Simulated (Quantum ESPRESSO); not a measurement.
# CaF2 (Fm-3m): phonons against volume, part 4 of 8

Aim: how the vibrations of CaF2 shift with volume, and the expansion that follows.

Experimental results on record:
- heat capacity C_P per formula unit 68.7 J/mol/K near room temperature (given in “High-Throughput Prediction of Finite-Temperature Properties using the Quasi-Harmonic Approximation”, 2016, arXiv:1603.06924)

Quantum ESPRESSO 7.5; DFT PBE+D3(BJ), scalar-relativistic, plane waves, GBRV ultrasoft pseudopotentials.

So far. Step 3 (Finding the static equilibrium): After the last step pw.x solved the final cell once more on a basis chosen for it, which moves the energy without moving the atoms. Step 4 (Ground state at this cell): On a basis chosen for the relaxed cell the pressure is 0.001 GPa, small enough for phonons.

### Step 5. Ph1.000 field d3hess

Input file d3hess.in:

```
&input
   prefix = 'x'
   outdir = './tmp'
   step = 0.001
/
```

On the command line:

```
d3hess.x -in d3hess.in > d3hess.out
```

The log of the run:

```text
[banner, memory and clock lines left out]
Program d3hess v.7.5

     ./tmp/x.save/

     IMPORTANT: XC functional enforced from input :
     Exchange-correlation= PBE
                           (   1   4   3   4   0   0   0)
     Any further DFT definition will be discarded
     Please, verify this is what you really want

     G-vector sticks info

     Check: negative core charge=   -0.000001

     Differentiation step:           0.001000000000
     DFT-D3 version:    4
     DFT-D3 threebody: F
     Using a general (and memory consuming) algorithm for any q

 |G(force)| =   6.7878092037760955E-003  supercell gradient
 |G(force)| =   5.9961931388313725E-009  supercell gradient for atoms in the unit cell
 |G(force)| =   5.9961931388313725E-009  unit cell gradient

     Number of images for CN:    7   7   7

     Number of images for VdW:   16  16  16

     DFT-D3 dispersion forces in the unit cell:
     atom    1 type  1   force =     0.00000000    0.00000000    0.00000000
     atom    2 type  2   force =    -0.00000000   -0.00000000   -0.00000000
     atom    3 type  2   force =     0.00000000    0.00000000    0.00000000

     Number of cells replicated along each semiaxis:   16  16  16

     Number of cells used for Hessian allocations:   16  16  16
     Number of cells in the supercell (Hessian):     35937
     Number of atoms in the supercell (Hessian):    107811
     Hessian allocation dimensions:   2910897

     Three body terms in DFT-D3 disabled for Hessian calculation
     Displacement step:    1   1  -1

 |G(force)| =   1.0012380605468574E-002  supercell gradient
 |G(force)| =   1.2535438607127462E-007  supercell gradient for atoms in the unit cell
 |G(force)| =   1.2535438607127462E-007  unit cell gradient
     Displacement step:    1   1   1

 |G(force)| =   1.0012361830871523E-002  supercell gradient
 |G(force)| =   1.2535438607042541E-007  supercell gradient for atoms in the unit cell
 |G(force)| =   1.2535438607042541E-007  unit cell gradient
 |H(unit cell)| =   2.5070877214170003E-007
     Displacement step:    1   2  -1

 |G(force)| =   1.0012380605468614E-002  supercell gradient
 |G(force)| =   1.2535438607142774E-007  supercell gradient for atoms in the unit cell
 |G(force)| =   1.2535438607142774E-007  unit cell gradient
     Displacement step:    1   2   1

 |G(force)| =   1.0012361830871572E-002  supercell gradient
 |G(force)| =   1.2535438607061181E-007  supercell gradient for atoms in the unit cell
 |G(force)| =   1.2535438607061181E-007  unit cell gradient
 |H(unit cell)| =   2.5070877214203958E-007
     Displacement step:    1   3  -1

 |G(force)| =   1.0012380605468647E-002  supercell gradient
 |G(force)| =   1.2535438607174911E-007  supercell gradient for atoms in the unit cell
 |G(force)| =   1.2535438607174911E-007  unit cell gradient
     Displacement step:    1   3   1

 |G(force)| =   1.0012361830871607E-002  supercell gradient
 |G(force)| =   1.2535438607098858E-007  supercell gradient for atoms in the unit cell
 |G(force)| =   1.2535438607098858E-007  unit cell gradient
 |H(unit cell)| =   2.5070877214273770E-007
     Displacement step:    2   1  -1

 |G(force)| =   6.7879479328359429E-003  supercell gradient
 |G(force)| =   6.5734653512933730E-008  supercell gradient for atoms in the unit cell
 |G(force)| =   6.5734653512933730E-008  unit cell gradient
     Displacement step:    2   1   1

 |G(force)| =   6.7878509943094254E-003  supercell gradient
 |G(force)| =   5.7751166264536336E-008  supercell gradient for atoms in the unit cell
 |G(force)| =   5.7751166264536336E-008  unit cell gradient
 |H(unit cell)| =   1.1948841936502295E-007
     Displacement step:    2   2  -1

 |G(force)| =   6.7879479328359152E-003  supercell gradient
 |G(force)| =   6.5734653512701603E-008  supercell gradient for atoms in the unit cell
 |G(force)| =   6.5734653512701603E-008  unit cell gradient
     Displacement step:    2   2   1

 |G(force)| =   6.7878509943094497E-003  supercell gradient
 |G(force)| =   5.7751166263413938E-008  supercell gradient for atoms in the unit cell
 |G(force)| =   5.7751166263413938E-008  unit cell gradient
 |H(unit cell)| =   1.1948841936503827E-007
     Displacement step:    2   3  -1

 |G(force)| =   6.7879479328359143E-003  supercell gradient
 |G(force)| =   6.5734653513900790E-008  supercell gradient for atoms in the unit cell
 |G(force)| =   6.5734653513900790E-008  unit cell gradient
     Displacement step:    2   3   1

 |G(force)| =   6.7878509943095199E-003  supercell gradient
 |G(force)| =   5.7751166263912245E-008  supercell gradient for atoms in the unit cell
 |G(force)| =   5.7751166263912245E-008  unit cell gradient
 |H(unit cell)| =   1.1948841936538709E-007
     Displacement step:    3   1  -1

 |G(force)| =   6.7646267387096873E-003  supercell gradient
 |G(force)| =   5.7751166265195632E-008  supercell gradient for atoms in the unit cell
 |G(force)| =   5.7751166265195632E-008  unit cell gradient
     Displacement step:    3   1   1

 |G(force)| =   6.7645781057958793E-003  supercell gradient
 |G(force)| =   6.5734653512222195E-008  supercell gradient for atoms in the unit cell
 |G(force)| =   6.5734653512222195E-008  unit cell gradient
 |H(unit cell)| =   1.1948841936526218E-007
     Displacement step:    3   2  -1

 |G(force)| =   6.7646267387097107E-003  supercell gradient
 |G(force)| =   5.7751166263059792E-008  supercell gradient for atoms in the unit cell
 |G(force)| =   5.7751166263059792E-008  unit cell gradient
     Displacement step:    3   2   1

 |G(force)| =   6.7645781057958402E-003  supercell gradient
 |G(force)| =   6.5734653512926927E-008  supercell gradient for atoms in the unit cell
 |G(force)| =   6.5734653512926927E-008  unit cell gradient
 |H(unit cell)| =   1.1948841936340138E-007
     Displacement step:    3   3  -1

 |G(force)| =   6.7646267387097480E-003  supercell gradient
 |G(force)| =   5.7751166264986653E-008  supercell gradient for atoms in the unit cell
 |G(force)| =   5.7751166264986653E-008  unit cell gradient
     Displacement step:    3   3   1

 |G(force)| =   6.7645781057958446E-003  supercell gradient
 |G(force)| =   6.5734653514157428E-008  supercell gradient for atoms in the unit cell
 |G(force)| =   6.5734653514157428E-008  unit cell gradient
 |H(unit cell)| =   1.1948841936679841E-007

     Writing Hessian on file: ./tmp/x.hess

Note: The following floating-point exceptions are signalling: IEEE_UNDERFLOW_FLAG
```

The job ended after 2.1 s (1 thread of Arm Neoverse V2, shared host).

### Step 6. Born charges and dielectric tensor

In a polar crystal the Born charges and ε∞ give the long-range dipole term that a finite supercell misses. They are those of this k-mesh and were not tested on a denser one; where the gap is small they converge slowly, and the LO modes with them.

Input file ph.in:

```
phonons
&inputph
   prefix = 'x'
   outdir = './tmp'
   fildyn = 'x.dyn'
   tr2_ph = 1.0d-18
   epsil = .true.
/
0.000000000 0.000000000 0.000000000
```

Input file scf.in:

```
&control
   calculation = 'scf'
   prefix = 'x'
   outdir = './tmp'
   pseudo_dir = './pseudo'
   tprnfor = .true.
   tstress = .true.
/
&system
   ibrav = 0
   nat = 3
   ntyp = 2
   ecutwfc = 45.0
   ecutrho = 270.0
   occupations = 'fixed'
   nbnd = 14
   vdw_corr = 'grimme-d3'
   dftd3_version = 4
   dftd3_threebody = .false.
/
&electrons
   conv_thr = 1.0d-12
   mixing_beta = 0.7
   electron_maxstep = 100
/
ATOMIC_SPECIES
 Ca     40.0780  Ca.upf
 F      18.9984  F.upf
CELL_PARAMETERS angstrom
     0.000000000    2.733752266    2.733752266
     2.733752266    0.000000000    2.733752266
     2.733752266    2.733752266    0.000000000
ATOMIC_POSITIONS crystal
 Ca     0.000000000   0.000000000   0.000000000
 F      0.250000000   0.250000000   0.250000000
 F      0.750000000   0.750000000   0.750000000
K_POINTS automatic
 8 8 8 0 0 0
```

On the command line:

```
OMP_NUM_THREADS=1 mpirun -n 8 ph.x -nk 8 -in ph.in > ph.out
```

The log of the run:

```text
[banner, memory and clock lines left out]
Program PHONON v.7.5

     ./tmp/x.save/

     IMPORTANT: XC functional enforced from input :
     Exchange-correlation= PBE
                           (   1   4   3   4   0   0   0)
     Any further DFT definition will be discarded
     Please, verify this is what you really want

     G-vector sticks info

     Check: negative core charge=   -0.000001
     Reading collected, re-writing distributed wavefunctions in ./tmp/

     Number and degeneracy of irreps per q-point
       N         xq(1)         xq(2)         xq(3)   N irreps
       1   0.000000000   0.000000000   0.000000000       3
        3   3   3

     Calculation of q =    0.0000000   0.0000000   0.0000000

     phonons

     bravais-lattice index     =            0
     lattice parameter (alat)  =       7.3059  a.u.
     unit-cell volume          =     275.7427 (a.u.)^3
     number of atoms/cell      =            3
     number of atomic types    =            2
     kinetic-energy cut-off    =      45.0000  Ry
     charge density cut-off    =     270.0000  Ry
     convergence threshold     =      1.0E-18
     beta                      =       0.7000
     number of iterations used =            4
     Exchange-correlation= PBE
                           (   1   4   3   4   0   0   0)

     celldm(1)=    7.30589  celldm(2)=    0.00000  celldm(3)=    0.00000
     celldm(4)=    0.00000  celldm(5)=    0.00000  celldm(6)=    0.00000

     crystal axes: (cart. coord. in units of alat)
               a(1) = (  0.0000  0.7071  0.7071 )
               a(2) = (  0.7071  0.0000  0.7071 )
               a(3) = (  0.7071  0.7071  0.0000 )

     reciprocal axes: (cart. coord. in units 2 pi/alat)
               b(1) = ( -0.7071  0.7071  0.7071 )
               b(2) = (  0.7071 -0.7071  0.7071 )
               b(3) = (  0.7071  0.7071 -0.7071 )

     Atoms inside the unit cell:

     Cartesian axes

     site n.  atom      mass           positions (alat units)
        1  Ca     40.0780   tau(    1) = (    0.00000    0.00000    0.00000  )
        2  F      18.9984   tau(    2) = (    0.35355    0.35355    0.35355  )
        3  F      18.9984   tau(    3) = (    1.06066    1.06066    1.06066  )

     Computing dynamical matrix for
                    q = (   0.0000000   0.0000000   0.0000000 )

     49 Sym.Ops. (with q -> -q+G )

     G cutoff =  365.0481  (  20539 G-vectors)     FFT grid: ( 40, 40, 40)
     G cutoff =  243.3654  (  11191 G-vectors)  smooth grid: ( 32, 32, 32)
     number of k points=    29
                       cart. coord. in units 2pi/alat
        k(    1) = (   0.0000000   0.0000000   0.0000000), wk =   0.0039062
        k(    2) = (   0.0883883   0.0883883  -0.0883883), wk =   0.0312500
        k(    3) = (   0.1767767   0.1767767  -0.1767767), wk =   0.0312500
        k(    4) = (   0.2651650   0.2651650  -0.2651650), wk =   0.0312500
        k(    5) = (  -0.3535534  -0.3535534   0.3535534), wk =   0.0156250
        k(    6) = (   0.1767767   0.0000000   0.0000000), wk =   0.0234375
        k(    7) = (   0.2651650   0.0883883  -0.0883883), wk =   0.0937500
        k(    8) = (   0.3535534   0.1767767  -0.1767767), wk =   0.0937500
        k(    9) = (  -0.2651650  -0.4419417   0.4419417), wk =   0.0937500
        k(   10) = (  -0.1767767  -0.3535534   0.3535534), wk =   0.0937500
        k(   11) = (  -0.0883883  -0.2651650   0.2651650), wk =   0.0937500
        k(   12) = (   0.0000000  -0.1767767   0.1767767), wk =   0.0468750
        k(   13) = (   0.3535534   0.0000000   0.0000000), wk =   0.0234375
        k(   14) = (   0.4419417   0.0883883  -0.0883883), wk =   0.0937500
        k(   15) = (  -0.1767767  -0.5303301   0.5303301), wk =   0.0937500
        k(   16) = (  -0.0883883  -0.4419417   0.4419417), wk =   0.0937500
[...]
k(   22) = (   0.3535534   0.1767767   0.0000000), wk =   0.0937500
        k(   23) = (  -0.2651650  -0.4419417   0.6187184), wk =   0.1875000
        k(   24) = (  -0.1767767  -0.3535534   0.5303301), wk =   0.0937500
        k(   25) = (  -0.1767767  -0.5303301   0.7071068), wk =   0.0937500
        k(   26) = (  -0.0883883  -0.4419417   0.6187184), wk =   0.1875000
        k(   27) = (   0.0000000  -0.3535534   0.5303301), wk =   0.0937500
        k(   28) = (  -0.7071068   0.1767767  -0.0000000), wk =   0.0468750
        k(   29) = (  -0.7071068   0.3535534   0.0000000), wk =   0.0234375

     PseudoPot. # 1 for Ca read from file:
     ./pseudo/Ca.upf
     Pseudo is Ultrasoft + core correction, Zval = 10.0
     Using radial grid of  845 points,  6 beta functions with:
                l(1) =   0
                l(2) =   0
                l(3) =   1
                l(4) =   1
                l(5) =   2
                l(6) =   2
     Q(r) pseudized with  8 coefficients,  rinner =    1.500   1.500   1.500
                                                       1.500   1.500

     PseudoPot. # 2 for F  read from file:
     ./pseudo/F.upf
     Pseudo is Ultrasoft, Zval =  7.0
     Using radial grid of  799 points,  4 beta functions with:
                l(1) =   0
                l(2) =   0
                l(3) =   1
                l(4) =   1
     Q(r) pseudized with  8 coefficients,  rinner =    0.950   0.950   0.950

     Mode symmetry, O_h (m-3m)  point group:

     Electric field:
     Dielectric constant
     Born effective charges as d Force / d E

     Atomic displacements:
     There are    3 irreducible representations

     Representation     1      3 modes -  To be done

     Representation     2      3 modes -  To be done

     Representation     3      3 modes -  To be done

     Alpha used in Ewald sum =   2.6000

     Reading Grimme-D3 Hessian from file: ./tmp/x.hess

     Number of cells replicated along each semiaxis:   16  16  16
     Number of cells in the supercell:     35937
     Number of atoms in the supercell:    107811
     Hessian allocation dimension:   2910897

     Grimme-D3 Hessian read

     Computing dynamical matrix for q:     0.000000    0.000000    0.000000

     Writing Hessian on file dynamical.false.dat

     Dynamical matrix computed

     Electric Fields Calculation

      thresh= 1.000E-02 alpha_mix =  0.700 |ddv_scf|^2 =  2.992E-08

      thresh= 1.730E-05 alpha_mix =  0.700 |ddv_scf|^2 =  3.465E-09

      thresh= 5.887E-06 alpha_mix =  0.700 |ddv_scf|^2 =  3.034E-10

      thresh= 1.742E-06 alpha_mix =  0.700 |ddv_scf|^2 =  3.511E-12

      thresh= 1.874E-07 alpha_mix =  0.700 |ddv_scf|^2 =  3.073E-14

      thresh= 1.753E-08 alpha_mix =  0.700 |ddv_scf|^2 =  2.432E-16

      thresh= 1.559E-09 alpha_mix =  0.700 |ddv_scf|^2 =  1.198E-17

      thresh= 3.462E-10 alpha_mix =  0.700 |ddv_scf|^2 =  3.902E-20

     End of electric fields calculation

          Dielectric constant in cartesian axis

          (       2.269708786       0.000000000       0.000000000 )
          (       0.000000000       2.269708786       0.000000000 )
          (       0.000000000       0.000000000       2.269708786 )

          Effective charges (d Force / dE) in cartesian axis without acoustic sum rule applied (asr)

           atom    1  Ca    Mean Z*:        2.36630
      Ex  (        2.36630        0.00000        0.00000 )
      Ey  (        0.00000        2.36630        0.00000 )
      Ez  (        0.00000        0.00000        2.36630 )
           atom    2  F     Mean Z*:       -1.18238
      Ex  (       -1.18238        0.00000        0.00000 )
      Ey  (        0.00000       -1.18238        0.00000 )
      Ez  (        0.00000       -0.00000       -1.18238 )
           atom    3  F     Mean Z*:       -1.18238
      Ex  (       -1.18238       -0.00000       -0.00000 )
      Ey  (        0.00000       -1.18238        0.00000 )
      Ez  (       -0.00000        0.00000       -1.18238 )

          Effective charges Sum: Mean:        0.00154
              0.00154        0.00000        0.00000
              0.00000        0.00154        0.00000
              0.00000        0.00000        0.00154

          Effective charges (d Force / dE) in cartesian axis with asr applied:
           atom    1  Ca    Mean Z*:        2.36579
      E*x (        2.36579        0.00000        0.00000 )
      E*y (        0.00000        2.36579        0.00000 )
      E*z (        0.00000        0.00000        2.36579 )
           atom    2  F     Mean Z*:       -1.18289
      E*x (       -1.18289       -0.00000        0.00000 )
      E*y (        0.00000       -1.18289       -0.00000 )
      E*z (        0.00000       -0.00000       -1.18289 )
           atom    3  F     Mean Z*:       -1.18289
      E*x (       -1.18289       -0.00000       -0.00000 )
      E*y (       -0.00000       -1.18289       -0.00000 )
      E*z (       -0.00000        0.00000       -1.18289 )

     Representation #   1 modes #   1   2   3

     Self-consistent Calculation

      thresh= 1.000E-02 alpha_mix =  0.700 |ddv_scf|^2 =  1.107E-06

      thresh= 1.052E-04 alpha_mix =  0.700 |ddv_scf|^2 =  6.315E-10

      thresh= 2.513E-06 alpha_mix =  0.700 |ddv_scf|^2 =  2.509E-11

      thresh= 5.009E-07 alpha_mix =  0.700 |ddv_scf|^2 =  7.053E-13

      thresh= 8.398E-08 alpha_mix =  0.700 |ddv_scf|^2 =  1.258E-15

      thresh= 3.547E-09 alpha_mix =  0.700 |ddv_scf|^2 =  8.386E-18

      thresh= 2.896E-10 alpha_mix =  0.700 |ddv_scf|^2 =  3.349E-19

     End of self-consistent calculation

     Convergence has been achieved

     Representation #   2 modes #   4   5   6

     Self-consistent Calculation

      thresh= 1.000E-02 alpha_mix =  0.700 |ddv_scf|^2 =  6.381E-07

[...]
End of self-consistent calculation

     Convergence has been achieved

     Representation #   3 modes #   7   8   9

     Self-consistent Calculation

      thresh= 1.000E-02 alpha_mix =  0.700 |ddv_scf|^2 =  1.119E-06

      thresh= 1.058E-04 alpha_mix =  0.700 |ddv_scf|^2 =  1.101E-07

      thresh= 3.318E-05 alpha_mix =  0.700 |ddv_scf|^2 =  7.792E-10

      thresh= 2.791E-06 alpha_mix =  0.700 |ddv_scf|^2 =  2.194E-12

      thresh= 1.481E-07 alpha_mix =  0.700 |ddv_scf|^2 =  1.931E-14

      thresh= 1.390E-08 alpha_mix =  0.700 |ddv_scf|^2 =  5.044E-16

      thresh= 2.246E-09 alpha_mix =  0.700 |ddv_scf|^2 =  4.107E-18

      thresh= 2.027E-10 alpha_mix =  0.700 |ddv_scf|^2 =  7.558E-20

     End of self-consistent calculation

     Convergence has been achieved

     Number of q in the star =    1
     List of q in the star:
          1   0.000000000   0.000000000   0.000000000

          Dielectric constant in cartesian axis

          (       2.269708786       0.000000000       0.000000000 )
          (       0.000000000       2.269708786       0.000000000 )
          (       0.000000000       0.000000000       2.269708786 )

          Effective charges (d Force / dE) in cartesian axis without acoustic sum rule applied (asr)

           atom    1  Ca    Mean Z*:        2.36630
      Ex  (        2.36630        0.00000        0.00000 )
      Ey  (        0.00000        2.36630        0.00000 )
      Ez  (        0.00000        0.00000        2.36630 )
           atom    2  F     Mean Z*:       -1.18238
      Ex  (       -1.18238        0.00000        0.00000 )
      Ey  (        0.00000       -1.18238        0.00000 )
      Ez  (        0.00000       -0.00000       -1.18238 )
           atom    3  F     Mean Z*:       -1.18238
      Ex  (       -1.18238       -0.00000       -0.00000 )
      Ey  (        0.00000       -1.18238        0.00000 )
      Ez  (       -0.00000        0.00000       -1.18238 )

          Effective charges Sum: Mean:        0.00154
              0.00154        0.00000        0.00000
              0.00000        0.00154        0.00000
              0.00000        0.00000        0.00154

          Effective charges (d Force / dE) in cartesian axis with asr applied:
           atom    1  Ca    Mean Z*:        2.36579
      E*x (        2.36579        0.00000        0.00000 )
      E*y (        0.00000        2.36579        0.00000 )
      E*z (        0.00000        0.00000        2.36579 )
           atom    2  F     Mean Z*:       -1.18289
      E*x (       -1.18289       -0.00000        0.00000 )
      E*y (        0.00000       -1.18289       -0.00000 )
      E*z (        0.00000       -0.00000       -1.18289 )
           atom    3  F     Mean Z*:       -1.18289
      E*x (       -1.18289       -0.00000       -0.00000 )
      E*y (       -0.00000       -1.18289       -0.00000 )
      E*z (       -0.00000        0.00000       -1.18289 )

     Diagonalizing the dynamical matrix

     q = (    0.000000000   0.000000000   0.000000000 )

 **************************************************************************
     freq (    1) =       0.279219 [THz] =       9.313750 [cm-1]
     freq (    2) =       0.279219 [THz] =       9.313750 [cm-1]
     freq (    3) =       0.279219 [THz] =       9.313750 [cm-1]
     freq (    4) =       7.309983 [THz] =     243.834788 [cm-1]
     freq (    5) =       7.309983 [THz] =     243.834788 [cm-1]
     freq (    6) =       7.309983 [THz] =     243.834788 [cm-1]
     freq (    7) =       9.512053 [THz] =     317.287941 [cm-1]
     freq (    8) =       9.512053 [THz] =     317.287941 [cm-1]
     freq (    9) =       9.512053 [THz] =     317.287941 [cm-1]
 **************************************************************************

     Mode symmetry, O_h (m-3m)  point group:

     freq (   1-   3) =          9.3  [cm-1]   --> T_1u G_15  G_4- I
     freq (   4-   6) =        243.8  [cm-1]   --> T_1u G_15  G_4- I
     freq (   7-   9) =        317.3  [cm-1]   --> T_2g G_25' G_5+ R
```

It took 38 s on 8 MPI ranks; 5.1 min of CPU time.

ε∞:

```
2.27 0.00 0.00
0.00 2.27 0.00
0.00 0.00 2.27
```

(Part 4 of 8 ends here.)

[Logs are printed without paths, hosts, clocks, repeated set-up lines and the standing remarks that a program may print on its own settings, such as how far it seeks lower states.]

[Hosts, paths, dates, database ids (printed as entryN), source tags and the programs' standing remarks are cut or masked in the printed files.]

[A step with changed settings may run another functional than the one named; its input shows which.]

[Of the runs on displaced cells, only some may be shown.]
